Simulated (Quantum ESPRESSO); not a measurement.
# Collinear magnetic orders of Ni3Sn2S2 with Quantum ESPRESSO

A self-consistent run ends on one state, which hangs on the start. Several orders of Ni3Sn2S2 are started in Quantum ESPRESSO and their energies compared.

Main program and level: Quantum ESPRESSO 7.5; PBE; plane waves with GBRV 1.5 PBE potentials, no spin-orbit coupling.

## (1) Set-up

It takes space group R-3m (No. 166, trigonal). The conventional cell has a = 5.459 Å, b = 5.459 Å, c = 13.169 Å, α = 90.00°, β = 90.00°, γ = 120.00°. Nearest to Ni lie 2 S at 2.22 Å. Nearest to Sn lie 6 Ni at 2.70 Å and 6 S at 3.22 Å. Nearest to Sn lie 6 Ni at 2.73 Å and 2 S at 2.83 Å. Nearest to S lie 3 Ni at 2.22 Å and 4 Sn at 2.83 to 3.22 Å. Farther neighbours and most contacts between anions are not listed.

The cell comes from the Crystallography Open Database.

## (2) Run 1, typed as ferro +++

The signs are those of the starting moments on the seeded atoms, the atoms that are given a moment.

The input, pw.in:

```
&CONTROL
  calculation = 'scf'
  prefix = 'pwscf'
  outdir = './tmp'
  pseudo_dir = './pseudo'
  disk_io = 'nowf'
  tprnfor = .true.
  tstress = .true.
/
&SYSTEM
  ibrav = 0
  celldm(1) = 8
  nat = 7
  ntyp = 3
  ecutwfc = 40
  ecutrho = 280
  nbnd = 61
  occupations = 'smearing'
  smearing = 'fd'
  degauss = 0.00734986
  nspin = 2
  starting_magnetization(1) = 0.0556
  starting_magnetization(2) = 0
  starting_magnetization(3) = 0
/
&ELECTRONS
  conv_thr = 1.4d-08
  electron_maxstep = 150
  mixing_beta = 0.3
/
ATOMIC_SPECIES
Ni     58.6934 ni_pbe_v1.4.uspp.F.UPF
Sn    118.7100 sn_pbe_v1.4.uspp.F.UPF
S      32.0600 s_pbe_v1.4.uspp.F.UPF
CELL_PARAMETERS alat
   0.6448038326665    0.3722776663536    1.0368775865059
  -0.6448038326665    0.3722776663536    1.0368775865059
   0.0000000000000   -0.7445553327309    1.0368775865059
ATOMIC_POSITIONS crystal
Ni      0.0000000000    0.5000000000    0.5000000000
Ni      0.5000000000    0.0000000000    0.5000000000
Ni      0.5000000000    0.5000000000    0.0000000000
Sn      0.5000000000    0.5000000000    0.5000000000
Sn      0.0000000000    0.0000000000    0.0000000000
S       0.2150000000    0.2150000000    0.2150000000
S       0.7850000000    0.7850000000    0.7850000000
K_POINTS automatic
8 8 8 0 0 0
```

Started as:

```
$ OMP_NUM_THREADS=1 mpirun -n 4 pw.x -nk 4 -in pw.in > pw.out
```

The program printed:

```text
Program PWSCF v.7.5 starts

     Message from routine setup:
     using ibrav=0 with symmetry is DISCOURAGED, use correct ibrav instead

     K-points division:     npool     =       4
     Subspace diagonalization in iterative solution of the eigenvalue problem:

     G-vector sticks info
     --------------------
     sticks:   dense  smooth     PW     G-vecs:    dense   smooth      PW
     Sum        2033    1155    353                60567    26127    4369

     Using Slab Decomposition

     bravais-lattice index     =            0
     lattice parameter (alat)  =       8.0000  a.u.
     unit-cell volume          =     764.6158 (a.u.)^3
     number of atoms/cell      =            7
     number of atomic types    =            3
     number of electrons       =        94.00
     number of Kohn-Sham states=           61
     kinetic-energy cutoff     =      40.0000  Ry
     charge density cutoff     =     280.0000  Ry
     scf convergence threshold =      1.4E-08
     mixing beta               =       0.3000
     number of iterations used =            8  plain     mixing
     Exchange-correlation=  SLA  PW   PBX  PBC
                           (   1   4   3   4   0   0   0)

     celldm(1)=   8.000000  celldm(2)=   0.000000  celldm(3)=   0.000000
     celldm(4)=   0.000000  celldm(5)=   0.000000  celldm(6)=   0.000000

     crystal axes: (cart. coord. in units of alat)
               a(1) = (   0.644804   0.372278   1.036878 )
               a(2) = (  -0.644804   0.372278   1.036878 )
               a(3) = (   0.000000  -0.744555   1.036878 )

     reciprocal axes: (cart. coord. in units 2 pi/alat)
               b(1) = (  0.775430  0.447695  0.321478 )
               b(2) = ( -0.775430  0.447695  0.321478 )
               b(3) = (  0.000000 -0.895389  0.321478 )

     PseudoPot. # 1 for Ni read from file:
     ni_pbe_v1.4.uspp.F.UPF
     Pseudo is Ultrasoft + core correction, Zval = 18.0
     Generated by new atomic code, or converted to UPF format
     Using radial grid of  865 points,  6 beta functions with:
                l(1) =   0
                l(2) =   0
                l(3) =   1
                l(4) =   1
                l(5) =   2
                l(6) =   2
     Q(r) pseudized with 10 coefficients,  rinner =    0.980   0.980   0.980
                                                       0.980   0.980

     PseudoPot. # 2 for Sn read from file:
     sn_pbe_v1.4.uspp.F.UPF
     Pseudo is Ultrasoft + core correction, Zval = 14.0
     Generated by new atomic code, or converted to UPF format
     Using radial grid of  891 points,  6 beta functions with:
                l(1) =   0
                l(2) =   0
                l(3) =   1
                l(4) =   1
                l(5) =   2
                l(6) =   2
     Q(r) pseudized with  8 coefficients,  rinner =    1.350   1.350   1.350
                                                       1.350   1.350

     PseudoPot. # 3 for S  read from file:
     s_pbe_v1.4.uspp.F.UPF
     Pseudo is Ultrasoft + core correction, Zval =  6.0
     Generated by new atomic code, or converted to UPF format
     Using radial grid of  907 points,  6 beta functions with:
                l(1) =   0
                l(2) =   0
                l(3) =   1
                l(4) =   1
                l(5) =   2
                l(6) =   2
     Q(r) pseudized with  8 coefficients,  rinner =    1.300   1.300   1.300
                                                       1.300   1.300

     atomic species   valence    mass     pseudopotential
     Ni               18.00    58.69340     Ni( 1.00)
     Sn               14.00   118.71000     Sn( 1.00)
     S                 6.00    32.06000     S ( 1.00)

     Starting magnetic structure
     atomic species   magnetization
     Ni              0.056
     Sn              0.000
     S               0.000

     12 Sym. Ops., with inversion, found

   Cartesian axes

     site n.     atom                  positions (alat units)
         1        Ni     tau(   1) = (  -0.3224019  -0.1861388   1.0368776  )
         2        Ni     tau(   2) = (   0.3224019  -0.1861388   1.0368776  )
         3        Ni     tau(   3) = (   0.0000000   0.3722777   1.0368776  )
         4        Sn     tau(   4) = (   0.0000000  -0.0000000   1.5553164  )
         5        Sn     tau(   5) = (   0.0000000   0.0000000   0.0000000  )
         6        S      tau(   6) = (   0.0000000  -0.0000000   0.6687860  )
         7        S      tau(   7) = (  -0.0000000  -0.0000000   2.4418467  )

     number of k points=    65  Fermi-Dirac smearing, width (Ry)=  0.0073
                       cart. coord. in units 2pi/alat
        k(    1) = (   0.0000000   0.0000000   0.0000000), wk =   0.0019531
        k(    2) = (   0.0000000  -0.1119236   0.0401848), wk =   0.0117188
        k(    3) = (   0.0000000  -0.2238473   0.0803695), wk =   0.0117188
        k(    4) = (   0.0000000  -0.3357709   0.1205543), wk =   0.0117188
        k(    5) = (   0.0000000   0.4476945  -0.1607390), wk =   0.0058594
        [... 60 further k-points ...]

     Dense  grid:    60567 G-vectors     FFT dimensions: (  60,  60,  60)

     Smooth grid:    26127 G-vectors     FFT dimensions: (  45,  45,  45)

     Check: negative core charge=   -0.000007
     Generating pointlists ...
     new r_m :   0.2160 (alat units)  1.7276 (a.u.) for type    1
     new r_m :   0.2633 (alat units)  2.1062 (a.u.) for type    2
     new r_m :   0.2160 (alat units)  1.7276 (a.u.) for type    3

     Initial potential from superposition of free atoms

     starting charge      85.9998, renormalised to      94.0000
     Starting wfcs are   65 randomized atomic wfcs

     Self-consistent Calculation

     iteration #  1     ecut=    40.00 Ry     beta= 0.30
     Davidson diagonalization with overlap
     ethr =  1.00E-02,  avg # of iterations =  7.5

     total energy              =   -1347.08306541 Ry
     estimated scf accuracy    <     152.13209221 Ry

     total magnetization       =     0.41 Bohr mag/cell
     absolute magnetization    =     0.48 Bohr mag/cell

     iteration #  2     ecut=    40.00 Ry     beta= 0.30
     Davidson diagonalization with overlap
     ethr =  1.00E-02,  avg # of iterations =  3.3

     total energy              =   -1395.51774687 Ry
     estimated scf accuracy    <      70.40636165 Ry

     total magnetization       =     0.14 Bohr mag/cell
     absolute magnetization    =     0.16 Bohr mag/cell

     iteration #  3     ecut=    40.00 Ry     beta= 0.30
     Davidson diagonalization with overlap
     ethr =  1.00E-02,  avg # of iterations =  2.0

     total energy              =   -1393.72829637 Ry
     estimated scf accuracy    <      14.54285417 Ry

     total magnetization       =     0.09 Bohr mag/cell
     absolute magnetization    =     0.17 Bohr mag/cell

     [... further iterations left out ...]

     iteration # 14     ecut=    40.00 Ry     beta= 0.30
     Davidson diagonalization with overlap
     ethr =  6.10E-08,  avg # of iterations =  1.4

     total energy              =   -1396.69510239 Ry
     estimated scf accuracy    <       0.00000091 Ry

     total magnetization       =     0.00 Bohr mag/cell
     absolute magnetization    =     0.00 Bohr mag/cell

     iteration # 15     ecut=    40.00 Ry     beta= 0.30
     Davidson diagonalization with overlap
     ethr =  9.68E-10,  avg # of iterations =  4.2

     total energy              =   -1396.69510301 Ry
     estimated scf accuracy    <       0.00000073 Ry

     total magnetization       =     0.00 Bohr mag/cell
     absolute magnetization    =     0.00 Bohr mag/cell

     iteration # 16     ecut=    40.00 Ry     beta= 0.30
     Davidson diagonalization with overlap
     ethr =  7.72E-10,  avg # of iterations =  1.8

     total energy              =   -1396.69510324 Ry
     estimated scf accuracy    <       0.00000003 Ry

     total magnetization       =     0.00 Bohr mag/cell
     absolute magnetization    =     0.00 Bohr mag/cell

     iteration # 17     ecut=    40.00 Ry     beta= 0.30
     Davidson diagonalization with overlap
     ethr =  2.69E-11,  avg # of iterations =  4.4

     Magnetic moment per site  (integrated on atomic sphere of radius R)
     atom   1 (R=0.216)  charge= 16.1312  magn=  0.0001
     atom   2 (R=0.216)  charge= 16.1312  magn=  0.0001
     atom   3 (R=0.216)  charge= 16.1312  magn=  0.0001
     atom   4 (R=0.263)  charge= 11.4006  magn=  0.0000
     atom   5 (R=0.263)  charge= 11.4117  magn=  0.0000
     atom   6 (R=0.216)  charge=  3.5681  magn=  0.0001
     atom   7 (R=0.216)  charge=  3.5681  magn=  0.0001

     End of self-consistent calculation

     Number of k-points >= 100: set verbosity='high' to print the bands.

     the Fermi energy is    13.2385 ev

!    total energy              =   -1396.69510338 Ry
     estimated scf accuracy    <          4.7E-09 Ry
     smearing contrib. (-TS)   =      -0.00909924 Ry
     internal energy E=F+TS    =   -1396.68600414 Ry

     The total energy is F=E-TS. E is the sum of the following terms:
     one-electron contribution =    -952.79087526 Ry
     hartree contribution      =     533.53676862 Ry
     xc contribution           =    -210.00072037 Ry
     ewald contribution        =    -767.43117712 Ry

     total magnetization       =     0.00 Bohr mag/cell
     absolute magnetization    =     0.00 Bohr mag/cell

     convergence has been achieved in  17 iterations

     Forces acting on atoms (cartesian axes, Ry/au):

     atom    1 type  1   force =    -0.00000000   -0.00000000   -0.00000000
     atom    2 type  1   force =     0.00000000    0.00000000    0.00000000
     atom    3 type  1   force =    -0.00000000   -0.00000000   -0.00000000
     atom    4 type  2   force =    -0.00000000    0.00000000    0.00000000
     atom    5 type  2   force =    -0.00000000   -0.00000000    0.00000000
     atom    6 type  3   force =     0.00000000    0.00000000    0.02704600
     atom    7 type  3   force =     0.00000000    0.00000000   -0.02704600

     Total force =     0.038249     Total SCF correction =     0.000025

     Computing stress (Cartesian axis) and pressure

          total   stress  (Ry/bohr**3)                   (kbar)     P=       -5.50
  -0.00002707  -0.00000000   0.00000000           -3.98       -0.00        0.00
   0.00000000  -0.00002707  -0.00000000            0.00       -3.98       -0.00
  -0.00000000  -0.00000000  -0.00005805           -0.00       -0.00       -8.54

=------------------------------------------------------------------------------=
   JOB DONE.
=------------------------------------------------------------------------------=
```

Run time: 5.5 min. Hardware: 4 MPI ranks of Arm Neoverse V1, shared host; peak memory 0.94 GiB.

Spin moment in the atom's sphere by atom:

```
atom  spin moment in the atom's sphere (μB)
 Ni1                                 0.0001
 Ni2                                 0.0001
 Ni3                                 0.0001
 Sn4                                 0.0000
 Sn5                                 0.0000
  S6                                 0.0001
  S7                                 0.0001
```

This step gave:

```
smearing term TS       : 0.1238 eV
pressure               : -0.5501 GPa
magnetization          : 0 μB
absolute magnetization : 0 μB
final state            : non-magnetic
```

(Part 1 of 3 ends here.)

[Logs and program files are shortened in this print: banners, set-up blocks, solver, clock and traceback lines can be left out without a mark of their own.]

[Logs are printed without paths, hosts, clocks, repeated set-up lines and the standing remarks that a program may print on its own settings, such as how far it seeks lower states.]

[Hosts, paths, dates, database ids (printed as entryN), source tags and the programs' standing remarks are cut or masked in the printed files.]

[Where a cell is said to come from a database of computed structures, the database is the Materials Project.]
